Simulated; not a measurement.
# The CdS/CdSe superlattice along [001]: levels across the interface, part 4 of 4

Aim: core levels and layer-resolved states across the CdS/CdSe superlattice along [001]. Spin–orbit coupling is left out of the bands throughout.

DFT, LDA, plane-wave PAW, scalar-relativistic; PAW set soft_1.

So far, gap on the k-mesh (eV): step 3 (bands by layer) 0.571.

## Step 5: An end member: CdSe

System of this step: CdSe. Symmetry: I-4m2, No. 119, tetragonal system. The conventional cell has a = 4.179 Å, b = 4.179 Å, c = 6.394 Å, α = 90.00°, β = 90.00°, γ = 90.00°. Nearest to Cd lie 4 Se at 2.63 Å. Nearest to Se lie 4 Cd at 2.63 Å. Farther neighbours and most contacts between anions are not listed.

The pure end member fixes one end of the scale.

The input, input.yaml:

```yaml
crystal:
  lattice:
    - [4.1789201833, 0.0, 0.0]
    - [0.0, 4.1789201833, 0.0]
    - [0.0, 0.0, 6.3942648749]
  atoms:
    - { symbol: Cd, position: [0.0, 0.0, 0.0] }
    - { symbol: Se, position: [0.5, 0.0, 0.25] }
    - { symbol: Cd, position: [0.5, 0.5, 0.5] }
    - { symbol: Se, position: [0.0, 0.5, 0.75] }
kpoints:
  mp_grid: { grid: [8, 8, 6] }
scf:
  occupations: { method: fermi_dirac, width: 0.02 }
  n_extra_bands: 8
hamiltonian:
  xc: lda
  pseudopotentials: { kind: paw, paw: { folder: soft_1 }, xc_functional: pbe }
output:
  forces: true
  stress: true
  write_potential: true
  volumetric_format: []
  dos:
    projected: true
    de: 0.05
    e_range: [-30, 12]
    nscf_kmesh: { grid: [12, 12, 8] }
```

Command:

```console
$ dft run input.yaml --threads 4 --pin off --max-ram 11264MiB --backend cpu --events-out ev --progress --plain --runs-dir out
```

Numbers of over 12 decimals in the logs are rounded to 6 here.

The log of the run:

```text
[...]
Crystal: 4 atoms, lattice volume = 111.665 Å³
Basis set: ecut = 420 eV, 2165 PW (Γ)
Bands: 44, of which v1, the nominal top of the filled ones, is band 36 counted from 1 (35 counted from 0)
Symmetry: 16 space group operations
[...]
k-points: 60 of 384 (time reversal used)
[...]
SCF iter   1: F=—  HF=-27005.592067 eV  |F-HF|=—  |Δ(HF+E_count)|=         —  Δρ=4.72e-2  dr2=2.60e0  ethr=3.10e-3  ⟨swp⟩=6.3  Hψ=9687  notcnv=0
[...]
SCF iter   8: F=-27004.555091 eV  HF=-27004.555091 eV  |F-HF|=1.17e-8  |Δ(HF+E_count)|=   3.49e-7  Δρ=3.98e-6  dr2=1.62e-8  ethr=1.39e-10  ⟨swp⟩=14.0  Hψ=23413  notcnv=0
SCF 1 converged in 8 iterations: F = -27004.555091 eV  dr2 = 1.62e-8
[...]
SCF converged after 8 iterations
Free energy (F): -27004.555091 eV
[...]
Internal energy: -27004.555085 eV  (E = F + TS)
E sigma→0 (E₀):  -27004.555088 eV
Entropy (-TS):   -0.000007 eV (-0.002 meV/atom)
Fermi energy:    7.294981 eV
[...]
--- Stress (GPa, compression-positive) ---
       -1.116183       0.000000       0.000000
        0.000000      -1.116183       0.000000
       -0.000000      -0.000000      -2.988177
  P = ⅓ Tr σ = -1.7402 GPa (-17.402 kbar)
--- Band table (eV; the first three rows and the last of 60) ---
  k-point 0: bands = [... 32 lower, 5.4108, 6.8732, 7.1669, 7.1669, 7.4025, 10.2081, 11.1353, 12.9153, ... 4 higher]
  k-point 1: bands = [... 32 lower, 5.5069, 6.0679, 7.0133, 7.0133, 8.2405, 10.2756, 11.1519, 12.6167, ... 4 higher]
  k-point 2: bands = [... 32 lower, 5.7793, 5.7793, 6.6338, 6.6338, 9.2639, 10.3831, 11.1878, 11.9910, ... 4 higher]
  k-point 59: bands = [... 32 lower, 4.7435, 4.7435, 4.8320, 4.8320, 11.7091, 11.7091, 11.9174, 11.9174, ... 4 higher]
```

It took 42 s on 4 threads of AMD EPYC (Zen 3), shared host; peak memory 0.66 GiB.

This step gave:

| Quantity | Value |
| --- | --- |
| free energy | -27004.5551 eV |
| Fermi energy | 7.295 eV |
| pressure | -1.740 GPa |
| gap on the k-mesh | 0.2356 eV |
| share of occupied states in no projected shell | 0.011 of the occupied states in the window |

The DOS has structure finer than the step of the table below, so its rows give means over 1 eV, whole bins alone (the curve runs from -14.2 to 6.46 eV). Peaks (eV: height): total -12.3: 19.1, -7.9: 43.6, -7.6: 59.1; Cd 4d -7.9: 41.2, -7.6: 58.7; Se 4p -7.9: 2.31, -4.1: 3.64, -1.2: 4.06, 3.4: 0.739; Se 4s -12.3: 16.9; Cd 5s -12.4: 0.865, -4.1: 1.98, 3.4: 1.26.

* holds the states left over by the projection beside any projected weight of its own. The DOS by E, zero at the valence-band maximum; means over each step; values in states/eV/cell:

```
E (eV)   total    Cd 4d    Se 4p    Se 4s    Cd 5s   Cd 5p*
   -13   0.857   0.0287  0.00149    0.689    0.136   4.0e-4
   -12    3.14    0.218  0.00325     2.75    0.158  0.00226
   -11       0        0        0        0        0        0
   -10       0        0        0        0        0        0
    -9       0        0        0        0        0        0
    -8    17.3     16.7    0.494   0.0287   0.0450   0.0128
    -7    2.68     2.46   0.0290    0.159   0.0307  0.00532
    -6       0        0        0        0        0        0
    -5  0.0671  0.00118   0.0439   8.4e-4   0.0203   7.9e-4
    -4    3.00   0.0933     1.84   0.0808    0.944   0.0358
    -3    1.08   0.0587    0.770   0.0535    0.165   0.0336
    -2    3.86    0.160     3.38   0.0328    0.107    0.177
    -1    3.58    0.178     3.21   0.0117   0.0360    0.143
     0   0.415   0.0251    0.377   7.0e-4  0.00194   0.0101
     1  0.0488   6.1e-4   0.0157  0.00711   0.0243  0.00105
     2   0.533  0.00233    0.147   0.0488    0.273   0.0621
     3    2.10  0.00572    0.475   0.0840    0.834    0.705
     4    2.03  0.00525    0.435   0.0251    0.632    0.932
     5    2.63  0.00501    0.280  0.00563    0.285     2.05
```

This run's widths, added to any smearing of the DOS itself: Gaussian 0.6 eV, Lorentzian 0.1 eV plus 0.03 an eV of depth. Table of intensity by binding energy, zero at the valence-band maximum; values in % of the maximum within 13 eV:

```
binding energy (eV)  21.2 eV  40.8 eV  1486.7 eV  5950 eV
                 -1    0.531    0.103      0.159    0.250
                  0     5.41    0.371      0.967     1.77
                  1     39.0     1.95       6.31     12.2
                  2     39.5     1.88       6.43     12.9
                  3     10.7    0.865       2.30     5.04
                  4     21.6     1.46       4.67     11.8
                  5     3.26    0.966       1.33     2.13
                  6     2.70     2.36       2.43     2.64
                  7     23.9     24.3       24.5     25.4
                  8     80.8     79.8       79.9     79.7
                  9     4.82     4.70       4.77     5.01
                 10     1.32     1.29       1.41     1.87
                 11    0.635    0.676       1.04     2.46
                 12        -     1.35       5.49     21.8
                 13        -    0.739       3.20     12.9
                 14        -    0.218      0.494     1.57
```

From the valence-band maximum. Table of planar mean, electrostatic potential by z:

```
z (Å)  planar mean, electrostatic potential (eV)
 0.00                                      -2.16
 0.28                                      -1.68
 0.43                                      -1.23
 0.71                                     -0.506
 0.85                                     -0.378
 1.14                                    -0.0108
 1.28                                      0.284
 1.56                                      0.802
 1.71                                      0.738
 1.99                                      0.123
 2.13                                     -0.122
 2.42                                     -0.437
 2.56                                     -0.616
 2.84                                      -1.46
 2.98                                      -1.88
 3.27                                      -2.13
 3.41                                      -1.88
 3.69                                     -0.991
 3.84                                     -0.616
 4.12                                     -0.306
 4.26                                     -0.122
 4.55                                      0.458
 4.69                                      0.738
 4.97                                      0.618
 5.12                                      0.284
 5.40                                     -0.220
 5.54                                     -0.378
 5.83                                     -0.781
 5.97                                      -1.23
 6.25                                      -2.03
```

The spectra weight each projected shell by its atomic cross section (Dirac–Hartree–Slater) and angular factor, for unpolarised light with the analyser at 54.7° from the beam. Broadening, on top of any smearing of the DOS itself: a Gaussian of 0.6 eV and a Lorentzian of 0.1 eV plus 0.03 times the binding energy (full widths), Fermi edge at 77 K. Curves are cut 10 eV under the photon energy, above any shell that the free atom's threshold puts out of reach, or at the lower edge of the window: 11.2 eV at 21.2 eV, 14.3 eV at 40.8 eV, 14.3 eV at 1486.7 eV and 14.3 eV at 5950 eV. Dipole terms alone, which is rough above 3 keV; no background, satellites or final-state effects.

How the area divides among the shells (%):

```
shell  21.2 eV  40.8 eV  1486.7 eV  5950 eV
Cd 5s      0.0      0.1        1.0      3.8
Cd 4d     47.7     97.6       81.3     57.1
Se 4s      0.0      0.4        6.5     22.1
Se 4p     52.1      2.0       11.2     16.8
```

## Step 6: Outcome

What this shows: No offset is given: the bulk runs kept a spacing along [001] that differs by 4.3 % from that of the relaxed layers, so they aren't the layers' strain state. A full set of core levels wasn't obtained in this session. At 21.2 eV the valence spectrum has its highest listed peaks within 10.8 eV at 1.2 eV (Se 4p), 1.7 eV (Se 4p) and 7.7 eV (Cd 4d). At 1486.7 eV the valence spectrum has its highest listed peak within 13 eV at 7.7 eV (Cd 4d). The shell named is the one with most of the intensity, cross sections included, not always the one with most states there. In the main run, from 1486.7 eV towards hard X-rays the Se 4s share grows by 9 points, as its cross section falls more slowly with photon energy than those of the shells it gains on. Semilocal functionals put filled localised shells such as Cd 4d too near the top of the filled states. Spin–orbit coupling is left out, which matters for the heavy atoms here.

[Logs are printed without paths, hosts, clocks, repeated set-up lines and the standing remarks that a program may print on its own settings, such as how far it seeks lower states.]

[Hosts, paths, dates, database ids (printed as entryN), source tags and the programs' standing remarks are cut or masked in the printed files.]

[Maps of the electrostatic potential energy from the program leave out the sawtooth potential of an applied field or a dipole correction, so their vacuum need not be flat; work functions include it.]
